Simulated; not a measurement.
# The substitutional impurity Na_Zn in ZnO (P6_3mc) at charge −1, part 2 of 2

One charge state (−1) of a substitutional impurity in ZnO (P6_3mc), run in a cell of 72 host atoms with 1 Zn taken out and 1 Na put in.

Plane-wave PAW DFT, r2SCAN; relaxation and single points of a defect supercell at fixed charge in a uniform background.

So far: The structure; Geometry, r2SCAN.

## 3. Single point

Level of this step: plane-wave PAW DFT, r2SCAN; single point of a charged defect supercell on the structure relaxed with r2SCAN; PAW set soft_1.

The relaxed structure is kept and the sampling changed to a 2×2×2 shifted mesh. This run also reports how far each state near the gap is spread.

The sampling is now a 2×2×2 shifted mesh.

The input, qm1.point/input.yaml:

```yaml
crystal:
  checkpoint: "../qm1.relax.run"
  host: checkpoint
total_charge: -1
basis:
  ecutwfc: 500
  xc_grid: 2
hamiltonian:
  xc: r2scan
  pseudopotentials: { kind: paw, paw: { folder: soft_1 } }
kpoints:
  mp_grid: { grid: [2, 2, 2], shift: [0.5, 0.5, 0.5] }
scf:
  occupations: { method: fermi_dirac, width: 0.01 }
  max_iter: 100
output:
  forces: true
  eigenvalues: true
  charged_corrections:
    epsilon: [5.3, 5.3, 5.34]
    static_epsilon: [10.07, 10.07, 10.93]
    defect_position: [0.444444, 0.555556, 0.500209]
  eigenstates: { localisation: true }
  populations: true
  band_densities: [{ bands: [v1, v1] }, { bands: [c1, c1] }]
  write_density: true
  write_potential: true
  volumetric_format: npy
checkpoint:
  read: "../qm1.relax.run"
  write: "../qm1.point.run"
  compress: false
  write_wavefunctions: false
  write_every: 100000
```

The run is started by

```bash
> dft run input.yaml --threads 8 --pin off --max-ram 15073MiB --backend cpu --events-out ev --progress --plain --runs-dir out
```

Numbers of over 12 decimals in the logs are rounded to 6 here.

What it wrote:

```text
[...]
crystal.checkpoint: the structure is that of <dir>, a `relax` run, at its step 6: its result, under r2scan at a charge of -1 e; 72 atoms read, 0 with a starting moment; crystal.structure_sha256 for this input is
[...]
Crystal: 72 atoms, lattice volume = 850.248 Å³
Basis set: ecut = 500 eV, 21561 PW (Γ), exchange–correlation on 144×144×160 points (8 copies of the dense FFT grid, shifted against one another)
Bands: 395, of which v1, the nominal top of the filled ones, is band 323 counted from 1 (322 counted from 0)
Symmetry: 1 space group operations
[...]
k-points: 4 of 8 (time reversal used)
[...]
Stability of the state it starts from, as read at its close in the unpolarized treatment: not read negative (Ritz values of 1 − χ₀K, real part plus size of imaginary part, from 0.95 to 1.1, by its mixing steps under no symmetry)
[...]
SCF iter   7: F=-138372.020468 eV  HF=-138372.020468 eV  |F-HF|=6.47e-8  |Δ(HF+E_count)|=   1.16e-9  Δρ=3.64e-6  dr2=8.95e-8  dr2_τ=7.36e-9  ethr=1.55e-11  ⟨swp⟩=6.0  Hψ=10168  notcnv=0
SCF 1 converged in 7 iterations: F = -138372.020468 eV  dr2 = 8.95e-8
[...]
SCF converged after 7 iterations
Free energy (F): -138372.020468 eV
[...]
Internal energy: -138372.020468 eV  (E = F + TS)
E sigma→0 (E₀):  -138372.020468 eV
Fermi energy:    7.860035 eV
[...]
--- Forces (eV/Å), atoms counted from 1 ---
  atom   1  Zn    -0.01155755     0.00543196     0.00370729
  atom   2  Zn     0.00860129    -0.01026839     0.00801547
  [... 6 atoms left out ...]
  atom   9  Zn    -0.01035850     0.00455591     0.00039154
  [... 1 atom left out ...]
  atom  11  O      0.00487935    -0.00583164     0.00121932
  [... 21 atoms left out ...]
  atom  33  Zn    -0.01151178     0.00618632     0.00622228
  [... 1 atom left out ...]
  atom  35  O      0.01145557    -0.00518375    -0.00669016
  [... 1 atom left out ...]
  atom  37  Zn    -0.00668039     0.00490887     0.01197745
  atom  38  Na    -0.01041216     0.00224306    -0.01064695
  [... 1 atom left out ...]
  atom  40  O     -0.00090571    -0.00300584     0.01672847
  atom  41  Zn    -0.00982615     0.00789086     0.00026493
  [... 1 atom left out ...]
  atom  43  O      0.00617034    -0.00323436     0.00293520
  [... 1 atom left out ...]
  atom  45  Zn    -0.00612421     0.00634770     0.00786027
  [... 27 atoms left out ...]
  max |Σ_I F_I| component: 7.57e-3 eV/Å
[...]
F Makov-Payne    = n/a  (the rows are of the electrons' constant alone; dft place-levels tells what screens the charge)
[...]
--- Band table (eV) ---
[...]
[... further k-points left out ...]
--- Löwdin populations: 72 sites ---
  site symbol       q [e]
     0     Zn     10.5216
     1     Zn     10.5198
  [... 6 atoms left out ...]
     8     Zn     10.5182
  [... 1 atom left out ...]
    10      O      7.3254
  [... 21 atoms left out ...]
    32     Zn     10.5182
  [... 1 atom left out ...]
    34      O      7.3254
  [... 1 atom left out ...]
    36     Zn     10.5174
    37     Na      8.3125
  [... 1 atom left out ...]
    39      O      7.3235
    40     Zn     10.5182
  [... 1 atom left out ...]
    42      O      7.3255
  [... 1 atom left out ...]
    44     Zn     10.5173
  [... 27 atoms left out ...]
  spilling = 0.009192 (of n_electrons = 646.000000)
--- Band densities, each state counted as filled ---
  window                                       electrons  max residual (eV)  cut levels
  bands: [v1, v1]                               2.000000             1.8e-9           0
  bands: [c1, c1]                               2.000000             2.9e-5           0
```

It took 2.1 min on 8 threads of Arm Neoverse V1, shared host; peak memory 7.6 GiB.

Under r2SCAN at a 2×2×2 shifted mesh the largest force component on this structure is 0.02 eV/Å.

From eigenstates.tsv, first k-point; energies on the run's zero. The participation number counts the atoms that a state is spread over, of 72; bands count from 0.

| spin | band | energy (eV) | occupation | participation | largest share on | share |
| --- | --- | --- | --- | --- | --- | --- |
| both | 317 | 6.413 | 2.00 | 48.7 | O40 | 0.06 |
| both | 318 | 6.438 | 2.00 | 48.1 | O43 | 0.07 |
| both | 319 | 6.457 | 2.00 | 38.2 | O11 | 0.10 |
| both | 320 | 6.549 | 2.00 | 35.9 | O11 | 0.08 |
| both | 321 | 6.605 | 2.00 | 47.9 | O43 | 0.05 |
| both | 322 | 6.722 | 2.00 | 24.7 | O35 | 0.12 |
| both | 323 | 9.493 | 0.00 | 70.2 | O71 | 0.02 |
| both | 324 | 10.330 | 0.00 | 59.0 | O31 | 0.02 |
| both | 325 | 10.425 | 0.00 | 59.0 | Zn34 | 0.03 |
| both | 326 | 10.664 | 0.00 | 68.4 | O20 | 0.02 |
| both | 327 | 11.257 | 0.00 | 56.8 | O32 | 0.03 |

Under r2SCAN at the first k-point of a 2×2×2 shifted mesh, the highest filled state is spread over 25 of 72 atoms, and the lowest empty one, 2.77 eV above it, is spread over 70 of 72 atoms.

Löwdin populations of the atoms near the centre, and their excess over far atoms of the same element, which can also hold differences between inequivalent host sites (the log counts sites from 0):

| atom | distance from the centre (Å) | electrons | excess |
| --- | --- | --- | --- |
| Na38 | 0.02 | 8.312 | - |
| O35 | 2.15 | 7.325 | 0.003 |
| O43 | 2.16 | 7.326 | 0.003 |
| O11 | 2.16 | 7.325 | 0.003 |
| O40 | 2.20 | 7.323 | 0.001 |
| Zn41 | 3.21 | 10.518 | -0.002 |
| Zn9 | 3.21 | 10.518 | -0.002 |
| Zn33 | 3.22 | 10.518 | -0.003 |

Smooth density of the highest filled band in the ac plane at fractional y = 0.556, through the centre, with atoms of Zn and O and Na within 0.45 Å of it.

Values in units of 1e-2 Å⁻³, 13 rows by 16 columns, each cell a mean:
```
0.0 0.3 0.2 0.0 0.1 0.0 0.3 0.7 0.0 0.1 0.1 0.0 0.4 0.1 0.0 0.1
0.0 0.0 0.0 0.0 0.0 0.0 0.0 0.0 0.0 0.0 0.0 0.0 0.0 0.0 0.0 0.0
0.0 0.0 0.0 0.0 0.0 0.0 0.1 0.0 0.0 0.0 0.0 0.0 0.0 0.0 0.0 0.0
0.2 1.1 1.1 0.2 0.0 0.1 1.4 2.1 0.6 0.0 0.0 0.5 1.2 0.8 0.1 0.0
0.2 0.6 0.5 0.1 0.0 0.0 0.2 0.2 0.1 0.0 0.0 0.3 0.6 0.5 0.0 0.0
0.0 0.4 0.5 0.1 0.0 0.0 0.0 0.0 0.0 0.0 0.0 0.2 0.6 0.2 0.0 0.0
0.2 5.9 4.7 0.2 0.3 0.2 0.1 0.3 0.1 0.4 0.2 1.0 8.5 1.9 0.1 0.2
0.1 0.0 0.0 0.1 0.5 0.4 0.1 0.0 0.2 0.6 0.4 0.1 0.0 0.0 0.2 0.3
0.0 0.0 0.0 0.0 0.1 0.1 0.0 0.0 0.0 0.1 0.0 0.0 0.0 0.0 0.0 0.0
0.1 0.2 0.2 0.1 0.0 0.1 0.3 0.3 0.2 0.0 0.0 0.2 0.2 0.2 0.0 0.0
0.5 2.5 2.4 0.3 0.0 0.3 3.2 4.9 1.4 0.1 0.1 1.1 2.7 1.8 0.1 0.0
0.1 0.1 0.1 0.0 0.0 0.1 0.2 0.1 0.1 0.0 0.0 0.1 0.1 0.1 0.0 0.0
0.0 0.6 0.5 0.0 0.0 0.0 0.4 1.1 0.1 0.0 0.0 0.1 0.9 0.2 0.0 0.0
```
Columns run along a (9.7 Å), rows up along c (10.4 Å). Atoms in or near the plane, at fractional coordinates: Zn at (0.11, 0.00), O at (0.11, 0.19), Zn at (0.11, 0.50), O at (0.11, 0.69), Zn at (0.44, 0.00), O at (0.44, 0.19), Na at (0.44, 0.50), O at (0.44, 0.71), Zn at (0.78, 0.00), O at (0.78, 0.19), Zn at (0.78, 0.50), O at (0.78, 0.69).

Smooth density of the lowest empty band in the ac plane at fractional y = 0.556, through the centre, with atoms of Zn and O and Na within 0.45 Å of it.

Ten steps, logarithmic in the rise over the least value, from '_' (0.02 × 1e-2 Å⁻³) to '@' (3.43 × 1e-2 Å⁻³), each cell a mean:
```
----====----::::::----==++----::::::::----==----::::::
::========--::::::::--======--::::::::--======--::::::
--====++==--::::::::--====----::::::--====++==----::::
==============------::::::::--------==================
==--::::----======--........::--======--::::::====++++
--::==++--::======::--##%%**::--====--::==++--::==++++
::++%%@@##::--==--::++@@@@##--::==--::==%%@@##----====
..++@@@@##::::----::==**##++::::----::++%%@@%%--::----
::--++**==::------::::::::::::------::::++**==::--==--
----::::::--------::::......::----------::::::--======
====------====----::..__..__..::----==------==========
----++**------::::..__--==..__::::------==**--==------
::::--==::::::::....__..::____....::::::--==::::::....
::--------::..........____..........::::------::......
::--------::::::::::::::::::::::::::::::--==----::::::
----------------------::::::--------------------------
==--::::::--======--::::::::--======----::::::--==++==
--::----::::======--::----::::======--::--==::::==++==
::++%%%%**::--====::==##%%**----====::==##%%##----====
..**@@@@##::::==--::++@@@@%%--::==--::++%%@@%%==::----
::--**##==::------::--**##++::------::--**##++::::----
--::::::::--======--::....::----====----::::::--======
====------============------====--======------========
==--++**--==----------++**--==----------==**======----
```
Columns run along a (9.7 Å), rows up along c (10.4 Å). Atoms in or near the plane, at fractional coordinates: Zn at (0.11, 0.00), O at (0.11, 0.19), Zn at (0.11, 0.50), O at (0.11, 0.69), Zn at (0.44, 0.00), O at (0.44, 0.19), Na at (0.44, 0.50), O at (0.44, 0.71), Zn at (0.78, 0.00), O at (0.78, 0.19), Zn at (0.78, 0.50), O at (0.78, 0.69).

Valence density in the ac plane at fractional y = 0.556, through the centre, with atoms of Zn and O and Na within 0.45 Å of it. It is the smooth field of the valence electrons, not physical close to the nuclei.

Values in e/Å³, 13 rows by 16 columns, each cell a mean:
```
 0  5  4  0  0  0  3  8  1  0  0  1  7  2  0  0
 0  0  0  0  0  0  0  0  0  0  0  0  0  0  0  0
 0  0  0  0  0  0  0  1  0  0  0  0  0  0  0  0
 1  4  3  0  0  0  3  5  1  0  0  1  4  2  0  0
 0  3  2  0  0  0  1  2  0  0  0  1  3  1  0  0
 0  2  2  0  0  0  1  2  0  0  0  1  3  1  0  0
 1 14 11  0  0  0  5 12  1  0  0  2 20  4  0  0
 0  1  1  0  0  0  0  1  0  0  0  0  1  0  0  0
 0  0  0  0  0  0  0  0  0  0  0  0  0  0  0  0
 0  1  1  0  0  0  1  1  0  0  0  0  1  1  0  0
 1  5  4  0  0  0  3  6  1  0  0  1  6  3  0  0
 0  1  1  0  0  0  1  1  0  0  0  0  1  1  0  0
 1 11  8  0  0  0  5 13  1  0  0  2 15  3  0  0
```
Columns run along a (9.7 Å), rows up along c (10.4 Å). Atoms in or near the plane, at fractional coordinates: Zn at (0.11, 0.00), O at (0.11, 0.19), Zn at (0.11, 0.50), O at (0.11, 0.69), Zn at (0.44, 0.00), O at (0.44, 0.19), Na at (0.44, 0.50), O at (0.44, 0.71), Zn at (0.78, 0.00), O at (0.78, 0.19), Zn at (0.78, 0.50), O at (0.78, 0.69).

From the caveats of place-levels on the r2SCAN run of this state at a 2×2×2 shifted mesh, each cut to its opening words:

- charge −1: it parts from the run at its places by a charge that spreads by about 3 Å along one vector (1.5 Å or more is wide), by its potential at epsilon [5.3, 5.3, [...]

## 4. What came out

- charge: −1
- total moment: none, the run has no spin polarisation
- energy gained in the first finished relaxation of this state as set up: 2.16 eV, from the randomly displaced start
- largest displacement from the ideal sites: 0.22 Å
- neighbours of Na38: O 2.16, O 2.16, O 2.16, O 2.19, Zn 3.21, Zn 3.21, Zn 3.21, Zn 3.22, Zn 3.22, Zn 3.23, Zn 3.23, Zn 3.23, Zn 3.23, Zn 3.23 Å
- move of Na38 off its site: 0.01 Å
- highest filled state at the first k-point: spread over 25 of 72 atoms
- lowest empty state at the first k-point: 2.77 eV above it, spread over 70 of 72 atoms

**Reading.** At charge −1 the cell relaxes by 2.16 eV from its start (a figure that depends in part on that start) in its first finished relaxation; after the last one (r2SCAN) atoms stand up to 0.22 Å from the ideal sites; at the first k-point the highest filled state is spread over 25 of 72 atoms and the lowest empty one lies 2.77 eV above it. place-levels (r2SCAN) holds charge −1 at 0 μB, and puts (0/−1) at 0.11 eV above the valence top, with a gap of 1.23 eV. The energy fell by 2.162 eV from the randomly displaced start; against the sites as typed, O40 ends farthest off, by 0.22 Å, once the mean shift is taken out. Against a neutral run at the same places, place-levels reads the difference in charge as wide (3.00 Å where it is widest against the cell, wide from 1.46 Å); the carrier so read can be that of either run. What this leaves open: r2SCAN makes the gap too small and tends to spread out bound carriers.

[Logs are printed without paths, hosts, clocks, repeated set-up lines and the standing remarks that a program may print on its own settings, such as how far it seeks lower states.]

[Hosts, paths, dates, database ids (printed as entryN), source tags and the programs' standing remarks are cut or masked in the printed files.]

[A defect's name tells the site on which it was built; relaxed atoms can leave that site.]

[For some hosts the program warned that the k-mesh of the response run may be too coarse for force constants and the static dielectric constant; such warnings are not shown here.]
